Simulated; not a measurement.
## Angle-resolved view of the (110) face of bcc V (6-atom slab)

Aim: the bands that angle-resolved photoemission would see on the (110) face of bcc V (6-atom slab), and the vacuum level.

Method: DFT, PBEsol, plane-wave PAW, scalar-relativistic; PAW set soft_1.

## (1) The starting structure

Symmetry: Im-3m, No. 229, cubic system. The conventional cell has a = 3.029 Å, b = 3.029 Å, c = 3.029 Å, α = 90.00°, β = 90.00°, γ = 90.00°. V has 8 V at 2.62 Å nearest.

## (2) The crystal that the slab is cut from

The crystal itself, as given and without relaxation, is the reference for what the surface changes.

File input.yaml:

```yaml
crystal:
  lattice:
    - [-1.51435, 1.51435, 1.51435]
    - [1.51435, -1.51435, 1.51435]
    - [1.51435, 1.51435, -1.51435]
  atoms:
    - { symbol: V, position: [0.0, 0.0, 0.0], spin: 2.0 }
magnetization:
  spin_polarized: true
kpoints:
  mp_grid: { grid: [10, 10, 10] }
scf:
  occupations: { method: fermi_dirac, width: 0.05 }
  n_extra_bands: 4
hamiltonian:
  xc: pbesol
  pseudopotentials: { kind: paw, paw: { folder: soft_1 }, xc_functional: pbe }
output:
  forces: true
  stress: true
```

On the command line:

```
dft run input.yaml --threads 4 --pin off --max-ram 14336MiB --backend cpu --events-out ev --progress --plain --runs-dir out
```

Numbers of over 12 decimals in the logs are rounded to 6 here.

The program printed:

```text
Warning: the band count 11 (scf.n_extra_bands) hosts the net moment |M| = 2.0000 μB (N_el = 13) but caps the reachable moment at 2·n_bands − N_el = 9.0000 μB, below the 12 bands that the automatic rule leaves for it — a moment growing past the seed, or the majority channel's smearing tail, pins there with fewer empty majority states than that count leaves; raise or omit scf.n_extra_bands unless the cap is intended
scf.n_extra_bands = 4 over 7 filled bands (N_el = 13.0): the run solves 11 bands
Engine: dft, x86_64-unknown-linux-gnu
Pseudopotentials: kind: paw
Pseudopotential: V, paw, valence charge 13, recommended cutoff 420 eV (normal), soft_1/V.paw
Functional definition: PBEsol
  exchange = pbesol_x
  correlation = pbesol_c
Crystal: 1 atoms, lattice volume = 13.891 Å³
Basis set: ecut = 420 eV, 249 PW (Γ), exchange–correlation on 36×36×36 points (8 copies of the dense FFT grid, shifted against one another)
Bands: 11, of which v1, the nominal top of the filled ones, is band 7 counted from 1 (6 counted from 0)
Symmetry: 48 space group operations
Space group: Im-3m (ITA 229), of the structure as read, at distance tolerance 2.4e-5 Å
Magnetic group: BNS 229.140 (UNI 1642), of the structure as read, at distance tolerance 2.4e-5 Å
k-points: 47 of 1000
Non-local potential: V, projectors of the file, l = 0: 3, l = 1: 2, l = 2: 3, l = 3: 1
PAW form: soft (Blöchl's): semilocal exchange-correlation on the pseudo side does not see the compensation charge
PAW frozen core: V, regenerated for the run's functional, and the local potential with it (the file was generated under x = pbe(κ = 0.804, μ = 0.219515), c = pbe(β = 0.066725))
PAW one-centre angular grid: V, 590 points (default); XC on 64 Gauss nodes
Initial density: superposition of atomic densities (chi_scale 0.1, normalization cell)
Starting moments: Σ|m| = 2 μB on 1 of 1 site
Initial wavefunctions: pseudopotential atomic-orbital guess
Functional: x = pbesol(κ = 0.804, μ = 0.123457), c = pbesol(β = 0.046)
SCF iter   1: F=—  HF=-2886.504797 eV  |F-HF|=—  |Δ(HF+E_count)|=         —  Δρ=1.81e-1 (↑1.81e-1 ↓9.14e-2)  dr2=1.56e0  dr2_m=2.25e0  M=0.221 μB ∫|m|=0.221 μB  β_m=0.30  ethr=3.10e-3  ⟨swp⟩=4.0  Hψ=5013  notcnv=0
Mixer restart at iter 1: flushing history
preconditioner: auto → none  [metal: Δε(μ)=0.027 eV  Ē_g=7.225 eV  σ=0.050 eV  W_gap=0.13  n_scr=0 (ndim 8)  ℏωp=22.3 eV  f_vac=0.000  D(μ)=1.18/eV (n_scr^D=12)]
SCF iter   2: F=—  HF=-2885.243139 eV  |F-HF|=—  |Δ(HF+E_count)|=    1.26e0  Δρ=9.87e-2 (↑9.87e-2 ↓8.49e-2)  dr2=8.55e-2  dr2_m=1.05e0  M=0.246 μB ∫|m|=0.246 μB  β_m=0.47  ethr=3.10e-3  ⟨swp⟩=2.9  Hψ=2773  notcnv=0  defer=13
SCF iter   3: F=—  HF=-2885.203056 eV  |F-HF|=—  |Δ(HF+E_count)|=   4.01e-2  Δρ=3.71e-2 (↑3.71e-2 ↓3.66e-2)  dr2=8.84e-4  dr2_m=1.72e-1  M=0.116 μB ∫|m|=0.116 μB  β_m=0.59  ethr=6.58e-4  ⟨swp⟩=2.0  Hψ=1516  notcnv=0  defer=13
SCF iter   4: F=—  HF=-2885.264743 eV  |F-HF|=—  |Δ(HF+E_count)|=   6.17e-2  Δρ=2.56e-3 (↑2.56e-3 ↓1.93e-3)  dr2=1.11e-3  dr2_m=2.03e-4  M=0.032 μB ∫|m|=0.033 μB  β_m=0.73  ethr=6.80e-6  ⟨swp⟩=2.1  Hψ=2035  notcnv=0  defer=13
SCF iter   5: F=—  HF=-2885.264484 eV  |F-HF|=—  |Δ(HF+E_count)|=   2.58e-4  Δρ=1.11e-3 (↑8.97e-4 ↓1.11e-3)  dr2=3.14e-5  dr2_m=1.22e-4  M=0.018 μB ∫|m|=0.018 μB  β_m=0.86  ethr=6.80e-6  ⟨swp⟩=2.9  Hψ=1826  notcnv=0  defer=13
SCF iter   6: F=—  HF=-2885.264555 eV  |F-HF|=—  |Δ(HF+E_count)|=   7.05e-5  Δρ=5.03e-4 (↑5.03e-4 ↓2.91e-4)  dr2=1.43e-5  dr2_m=1.78e-5  M=0.006 μB ∫|m|=0.006 μB  β_m=0.93  ethr=2.42e-7  ⟨swp⟩=2.0  Hψ=1632  notcnv=0  defer=13
SCF iter   7: F=—  HF=-2885.264566 eV  |F-HF|=—  |Δ(HF+E_count)|=   1.16e-5  Δρ=3.13e-5 (↑3.13e-5 ↓1.59e-5)  dr2=8.75e-8  dr2_m=5.30e-8  M=0.000 μB ∫|m|=0.000 μB  β_m=0.91  ethr=1.10e-7  ⟨swp⟩=2.3  Hψ=1520  notcnv=0  defer=13
SCF iter   8: F=—  HF=-2885.264567 eV  |F-HF|=—  |Δ(HF+E_count)|=   3.54e-7  Δρ=1.26e-5 (↑7.39e-6 ↓1.26e-5)  dr2=3.88e-8  dr2_m=4.04e-9  M=-0.000 μB ∫|m|=0.000 μB  β_m=0.96  ethr=6.73e-10  ⟨swp⟩=1.8  Hψ=1319  notcnv=0  defer=13
SCF iter   9: F=—  HF=-2885.264567 eV  |F-HF|=—  |Δ(HF+E_count)|=   3.07e-8  Δρ=9.43e-7 (↑8.79e-7 ↓9.43e-7)  dr2=2.56e-10  dr2_m=3.81e-11  M=-0.000 μB ∫|m|=0.000 μB  β_m=0.98  ethr=2.98e-10  ⟨swp⟩=2.2  Hψ=1473  notcnv=0  defer=13
SCF iter  10: F=-2885.264567 eV  HF=-2885.264567 eV  |F-HF|=9.09e-13  |Δ(HF+E_count)|=  1.05e-10  Δρ=1.24e-7 (↑1.18e-7 ↓1.24e-7)  dr2=3.15e-12  dr2_m=1.11e-12  M=-0.000 μB ∫|m|=0.000 μB  ethr=1.97e-12  ⟨swp⟩=1.0  Hψ=3011  notcnv=0
SCF 1 converged in 10 iterations: F = -2885.264567 eV  dr2 = 3.15e-12
  greatest PAW one-centre occupation: 1.000 electrons in one spin orbital (limit 2), on the V atom at site 0 (counted from 0), in its partial waves of l = 0
WARN: the starting moments were not kept: the SCF closed with an absolute magnetisation of 2.8e-6 μB, where they sum to 2 μB in size (1 site). That is at most 0.1 of that sum. Measured as dr2_m measures the in/out step, that magnetisation stands 2.5e-12 eV from none, at or under the dr2_threshold of 1.0e-7 eV: it is no larger than a step whose dr2_m would equal this threshold. The system may hold no moment; this SCF  [...]
SCF converged after 10 iterations
Magnetization: -0.0000 μB (6.5000 up, 6.5000 down)
Absolute magnetization: 0.0000 μB (∫|ρ↑−ρ↓|, with the PAW one-centre terms)
Spin contamination: 0.0000 ħ² per cell (⟨S²⟩ above its minimum at these occupations)
Per-site moments (μB) at R_I (Å): [(-1.8922316117598437e-6, 1.081959)]
Free energy (F): -2885.264567 eV
Harris-Foulkes:  -2885.264567 eV  (|F-HF|=9.09e-13)
Internal energy: -2885.250831 eV  (E = F + TS)
E sigma→0 (E₀):  -2885.257699 eV
Entropy (-TS):   -0.013736 eV (-13.736 meV/atom)
Fermi energy:    15.818464 eV
--- Per-component energies (eV) ---
  E_band       = -152.836606
  E_kinetic    = 294.527035
  E_local      = -1001.514599  (includes V_loc(G=0)·N_el)
  E_nonlocal   = 82.343385
  E_hartree    = 413.654010
  E_xc         = -114.053333
  E_vxc        = -144.876956  (∫ρ·V_xc dr)
  E_paw        = -1098.308181  (= ΣΔE_a)
  E_vpaw       = -210.624397  (= ΣTr[D̂ρ^β])
  E_aug_tail   = 0.000977  (compensation charges beyond the density's cutoff)
  E_ewald      = -1462.049804
  E_core_change = 0.149679  (= ΣΔE_core)
  E_smearing   = -0.013736  (= −TS)
  E_closure    = 0.000000  (closes the sum)
  Σ components = -2885.264567   (vs F -2885.264567, Δ=0.00e0)
--- Forces (eV/Å), atoms counted from 1 ---
  atom   1  V     -0.00000000    -0.00000000     0.00000000
  max |Σ_I F_I| component: 2.47e-32 eV/Å
--- Stress (GPa, compression-positive) ---
      -11.335130      -0.000000      -0.000000
        0.000000     -11.335130       0.000000
        0.000000      -0.000000     -11.335130
  P = ⅓ Tr σ = -11.3351 GPa (-113.351 kbar)
```

Elapsed: 1.3 s, on 4 threads of Intel Xeon at 2.70GHz, shared host; peak memory 0.3 GiB; 2.8 s of CPU time.

In the SCF lines HF is the Harris–Foulkes energy and dr2 the Hartree energy of the density residual, in eV; the loop may stop once dr2 is under the threshold and the program's other checks hold. Hψ counts applications of the Hamiltonian.

This step gave:

```yaml
free_energy: -2885.2646 eV
energy_at_zero_smearing: -2885.2577 eV
smearing_term_ts: 0.01374 eV
fermi_energy: 15.82 eV
symmetry_operations: 48
pressure: -11.34 GPa
```

At this lattice the functional leaves a pressure of -11.3 GPa, which narrows the bands against the functional's own equilibrium. The starting moments died away, so the state found is non-magnetic.

## (3) Relaxing the atoms

System of this step: V. The cell holds 6 atoms: 6 V. Its edges and angles: a = 2.623 Å, b = 4.283 Å, c = 24.708 Å, α = 90.0°, β = 90.0°, γ = 144.7°. It derives from V. How the cell was made: stoichiometric; both faces alike. Regions: L1, 1 atom (1 V); L2, 1 atom (1 V); L3, 1 atom (1 V); mid, 1 atom (1 V); rest, 2 atoms (2 V). Vacuum lies along c.

The cut or typed positions aren't at rest, and spectra shift with geometry, so the relaxation comes first. 2 atoms are held to stand for the bulk.

File input.yaml:

```yaml
crystal:
  lattice:
    - [2.6229311404, 0.0, 0.0]
    - [-3.4972415206, 2.4729231947, 0.0]
    - [0.0, 0.0, 24.7080715409]
  atoms:
    - { symbol: V, position: [1.0, 1.0, 0.716691771], spin: 2.0 }
    - { symbol: V, position: [1.0, 0.5, 0.630015062], spin: 2.0 }
    - { symbol: V, position: [1.0, 1.0, 0.543338354], spin: 2.0 }
    - { symbol: V, position: [1.0, 0.5, 0.456661646], spin: 2.0 }
    - { symbol: V, position: [1.0, 1.0, 0.369984938], spin: 2.0 }
    - { symbol: V, position: [1.0, 0.5, 0.283308229], spin: 2.0 }
magnetization:
  spin_polarized: true
kpoints:
  mp_grid: { grid: [20, 20, 1] }
scf:
  occupations: { method: fermi_dirac, width: 0.05 }
  n_extra_bands: 8
hamiltonian:
  xc: pbesol
  pseudopotentials: { kind: paw, paw: { folder: soft_1 }, xc_functional: pbe }
output:
  forces: true
  write_potential: true
  volumetric_format: []
relax:
  f_tol: 0.03
  max_steps: 45
  constraints: [{ sites: [2, 3] }]
```

The program printed:

```text
[...]
Crystal: 6 atoms, lattice volume = 160.264 Å³
Basis set: ecut = 420 eV, 3149 PW (Γ), exchange–correlation on 36×60×360 points (8 copies of the dense FFT grid, shifted against one another)
Bands: 47, of which v1, the nominal top of the filled ones, is band 39 counted from 1 (38 counted from 0)
Symmetry: 8 space group operations
[...]
k-points: 111 of 400
[...]
Starting moments: Σ|m| = 12 μB on 6 of 6 sites
[...]
SCF iter   1: F=—  HF=-17308.390378 eV  |F-HF|=—  |Δ(HF+E_count)|=         —  Δρ=7.47e-2 (↑7.47e-2 ↓4.01e-2)  dr2=4.33e1  dr2_m=3.94e0  M=6.612 μB ∫|m|=6.616 μB  β_m=0.30  ethr=3.10e-3  ⟨swp⟩=8.5  Hψ=51291  notcnv=0  defer=1
[...]
spin=Collinear: LDOS preconditioning applied to the charge; magnetization (m = ρ↑ − ρ↓) channel mixes plain (no charge-response kernel on spin).
SCF iter   2: F=—  HF=-17306.225794 eV  |F-HF|=—  |Δ(HF+E_count)|=    2.16e0  Δρ=4.69e-2 (↑4.69e-2 ↓3.36e-2)  dr2=9.37e0  dr2_m=2.13e0  M=6.560 μB ∫|m|=6.561 μB  β_m=0.50  ethr=3.10e-3  ⟨swp⟩=4.0  Hψ=26746  notcnv=0  defer=141
[...]
SCF iter  15: F=-17309.265322 eV  HF=-17309.265323 eV  |F-HF|=4.01e-7  |Δ(HF+E_count)|=   2.97e-7  Δρ=6.26e-6 (↑6.26e-6 ↓4.88e-6)  dr2=4.37e-7  dr2_m=1.66e-8  M=-0.000 μB ∫|m|=0.001 μB  ethr=2.26e-9  ⟨swp⟩=8.7  Hψ=77616  notcnv=0
[...]
SCF 1 converged in 15 iterations: F = -17309.265322 eV  dr2 = 4.37e-7
[...]
relax step   1: F+E_penalty+E_count = -17309.26532216 eV  Δ(F+E_penalty+E_count) = +0.000e0 eV  max|allowed force component| = 8.926e-1 eV/Å  Δτ_max = 0.0000 Å  (15 SCF iters, dr2 threshold 2.25e-5 eV, accepted)
[...]
Starting moments: Σ|m| = 12 μB on 6 of 6 sites; this step starts from the density that it was given
[...]
SCF iter   1: F=—  HF=-17308.903280 eV  |F-HF|=—  |Δ(HF+E_count)|=         —  Δρ=2.93e-2 (↑2.93e-2 ↓2.81e-2)  dr2=3.45e0  dr2_m=1.10e0  M=-0.234 μB ∫|m|=0.377 μB  β_m=0.30  ethr=3.10e-3  ⟨swp⟩=6.0  Hψ=31405  notcnv=1  defer=15
[...]
SCF iter  10: F=-17309.509185 eV  HF=-17309.509185 eV  |F-HF|=4.77e-7  |Δ(HF+E_count)|=   4.17e-7  Δρ=1.14e-5 (↑7.38e-6 ↓1.14e-5)  dr2=5.41e-7  dr2_m=3.01e-8  M=-0.001 μB ∫|m|=0.001 μB  ethr=1.81e-9  ⟨swp⟩=8.5  Hψ=81219  notcnv=0
the starting moments were not kept: the SCF closed with an absolute magnetisation of 1.1e-3 μB, where they sum to 12 μB in size (6 sites). That is at most 0.1 of that sum. Measured as dr2_m measures the in/out step, that magnetisation stands 1.1e-7 eV from none, at or under the dr2_threshold of 5.0e-5 eV: it is no larger than a step whose dr2_m would equal this threshold.
SCF 2 converged in 10 iterations: F = -17309.509185 eV  dr2 = 5.41e-7
relax step   2: F+E_penalty+E_count = -17309.50918494 eV  Δ(F+E_penalty+E_count) = -2.439e-1 eV  max|allowed force component| = 4.737e-1 eV/Å  Δτ_max = 0.1960 Å  (10 SCF iters, dr2 threshold 4.98e-5 eV, accepted)
SCF iter   1: F=—  HF=-17309.008019 eV  |F-HF|=—  |Δ(HF+E_count)|=         —  Δρ=2.72e-2 (↑2.72e-2 ↓2.55e-2)  dr2=3.12e0  dr2_m=9.14e-1  M=-0.164 μB ∫|m|=0.292 μB  β_m=0.30  ethr=3.10e-3  ⟨swp⟩=5.5  Hψ=30537  notcnv=0  defer=19
[...]
SCF iter  11: F=-17309.571753 eV  HF=-17309.571754 eV  |F-HF|=8.81e-7  |Δ(HF+E_count)|=   1.01e-7  Δρ=7.29e-6 (↑6.46e-6 ↓7.29e-6)  dr2=9.13e-7  dr2_m=8.72e-9  M=-0.000 μB ∫|m|=0.001 μB  ethr=1.66e-9  ⟨swp⟩=8.1  Hψ=77025  notcnv=0
[...]
SCF 3 converged in 11 iterations: F = -17309.571753 eV  dr2 = 9.13e-7
relax step   3: F+E_penalty+E_count = -17309.57175348 eV  Δ(F+E_penalty+E_count) = -6.257e-2 eV  max|allowed force component| = 1.128e-1 eV/Å  Δτ_max = 0.1777 Å  (11 SCF iters, dr2 threshold 1.40e-5 eV, accepted)
SCF iter   1: F=—  HF=-17309.568025 eV  |F-HF|=—  |Δ(HF+E_count)|=         —  Δρ=2.81e-3 (↑2.76e-3 ↓2.81e-3)  dr2=2.41e-2  dr2_m=9.81e-3  M=0.004 μB ∫|m|=0.020 μB  β_m=0.30  ethr=4.23e-4  ⟨swp⟩=2.8  Hψ=20158  notcnv=0  defer=101
[...]
SCF iter  11: F=-17309.574273 eV  HF=-17309.574273 eV  |F-HF|=1.30e-9  |Δ(HF+E_count)|=   3.88e-9  Δρ=4.95e-7 (↑4.04e-7 ↓4.95e-7)  dr2=1.63e-9  dr2_m=6.44e-11  M=-0.000 μB ∫|m|=0.000 μB  ethr=1.50e-11  ⟨swp⟩=6.4  Hψ=62453  notcnv=0
[...]
SCF 4 converged in 11 iterations: F = -17309.574273 eV  dr2 = 1.63e-9
relax step   4: F+E_penalty+E_count = -17309.57427292 eV  Δ(F+E_penalty+E_count) = -2.519e-3 eV  max|allowed force component| = 1.463e-2 eV/Å  Δτ_max = 0.0183 Å  (11 SCF iters, accepted)
NSCF: frozen V_eff on 111 k-points
the search or the solves at the SCF's close seem to have found levels that the self-consistency loop had missed (the run counts 5). By its estimate they hold under 1e-12 electrons; where the run keeps them, the occupations were computed again with them
WARN: The output density's exchange-correlation potential varies sharply where the density is thin. Do not read a vacuum level from v_tot or v_xc, or from such a field of the output density. On a cell that repeats whose density bears no net charge and no dipole along the vacuum's axis use v_es (v_loc + v_h of the components); under efield.dipole_correction with no amplitude use v_es + v_field, which holds any externa [...]
SCF converged after 11 iterations
Magnetization: -0.0001 μB (39.0000 up, 39.0000 down)
Absolute magnetization: 0.0001 μB (∫|ρ↑−ρ↓|, with the PAW one-centre terms)
[...]
Per-site moments (μB) at R_I (Å): [(-1.918923882319229e-5, 1.004670), (3.3853450265800266e-6, 1.004670), (4.873731711149805e-7, 1.041497), (4.873731711518695e-7, 1.041497), (3.3853450266438946e-6, 1.004670), (-1.918923882315805e-5, 1.004670)]
Free energy (F): -17309.574273 eV
[...]
Internal energy: -17309.493684 eV  (E = F + TS)
E sigma→0 (E₀):  -17309.533978 eV
Entropy (-TS):   -0.080589 eV (-13.432 meV/atom)
Fermi energy:    6.095313 eV
[...]
--- Forces (eV/Å), atoms counted from 1 ---
  atom   1  V      0.00000000     0.00000000    -0.00266864
  atom   2  V      0.00000000     0.00000000     0.01462548
  atom   3  V      0.00000000     0.00000000    -0.46723646
  atom   4  V      0.00000000     0.00000000     0.46723646
  atom   5  V      0.00000000     0.00000000    -0.01462548
  atom   6  V      0.00000000     0.00000000     0.00266864
  max |Σ_I F_I| component: 2.65e-17 eV/Å
--- Band table (eV; the first three rows and the last of 222) ---
  k-point 0 ↑: bands = [... 35 lower, 5.8282, 6.2166, 6.3287, 6.3675, 6.4950, 6.5286, 6.5927, 6.6384, ... 4 higher]
  k-point 1 ↑: bands = [... 35 lower, 5.8227, 6.2207, 6.2306, 6.3621, 6.4904, 6.5510, 6.5793, 6.6843, ... 4 higher]
  k-point 2 ↑: bands = [... 35 lower, 5.7983, 6.0357, 6.2026, 6.2742, 6.4401, 6.5489, 6.6517, 6.9095, ... 4 higher]
  k-point 110 ↓: bands = [... 35 lower, 5.1032, 6.2306, 6.2326, 7.3977, 7.6495, 7.6642, 7.9240, 8.2424, ... 4 higher]
--- Relaxed structure (4 steps of the walk, 4 accepted, 0 SCFs on fresh bases) ---
  F+E_penalty+E_count = -17309.57427292 eV   max|allowed force component| = 1.463e-2 eV/Å
  atoms:
    - { symbol: V, position: [1.0, 1.0, 0.702308] }
    - { symbol: V, position: [1.0, 0.500000, 0.625105] }
    - { symbol: V, position: [1.0, 1.0, 0.543338354] }
    - { symbol: V, position: [1.0, 0.500000, 0.456661646] }
    - { symbol: V, position: [1.0, 1.0, 0.374895] }
    - { symbol: V, position: [1.0, 0.500000, 0.297692] }
```

Wall time 2.8 min (4 threads); peak memory 1.4 GiB; 11 min of CPU time.

The steps of the relaxation:

```csv
step,energy less that of the first step (eV),largest force component (eV/Å)
1,0.0000,0.8926
2,-0.2439,0.4737
3,-0.3064,0.1128
4,-0.3090,0.0146
```

The run keeps the 8 symmetry operations that it works with, so distortions that break them were not tested.

The atoms that moved most (Å):

```csv
atom,dx,dy,dz,length
V6,0.000,0.000,0.355,0.355
V1,0.000,0.000,-0.355,0.355
V5,0.000,0.000,0.121,0.121
V2,0.000,0.000,-0.121,0.121
```

The relaxed structure:

```xyz
6
Lattice="2.6229 0.0000 0.0000 -3.4972 2.4729 0.0000 0.0000 0.0000 24.7081" Properties=species:S:1:pos:R:3
V    -0.8743    2.4729   17.3527
V     0.8743    1.2365   15.4451
V    -0.8743    2.4729   13.4248
V     0.8743    1.2365   11.2832
V    -0.8743    2.4729    9.2629
V     0.8743    1.2365    7.3554
```

Numbers from this step:

```yaml
free_energy: -17309.5743 eV
energy_at_zero_smearing: -17309.5340 eV
smearing_term_ts: 0.08059 eV
fermi_energy: 6.095 eV
symmetry_operations: 8
work_function_upper_face: 4.754 eV
work_function_lower_face: 4.754 eV
```

The relaxation ends 51 meV an atom lower, with a largest force component of 0.015 eV/Å on the free atoms. No moment survives the cycle: this start ends non-magnetic.

(Part 1 of 3 ends here.)

[Logs are printed without paths, hosts, clocks, repeated set-up lines and the standing remarks that a program may print on its own settings, such as how far it seeks lower states.]

[Hosts, paths, dates, database ids (printed as entryN), source tags and the programs' standing remarks are cut or masked in the printed files.]

[Maps of the electrostatic potential energy from the program leave out the sawtooth potential of an applied field or a dipole correction, so their vacuum need not be flat; work functions include it.]
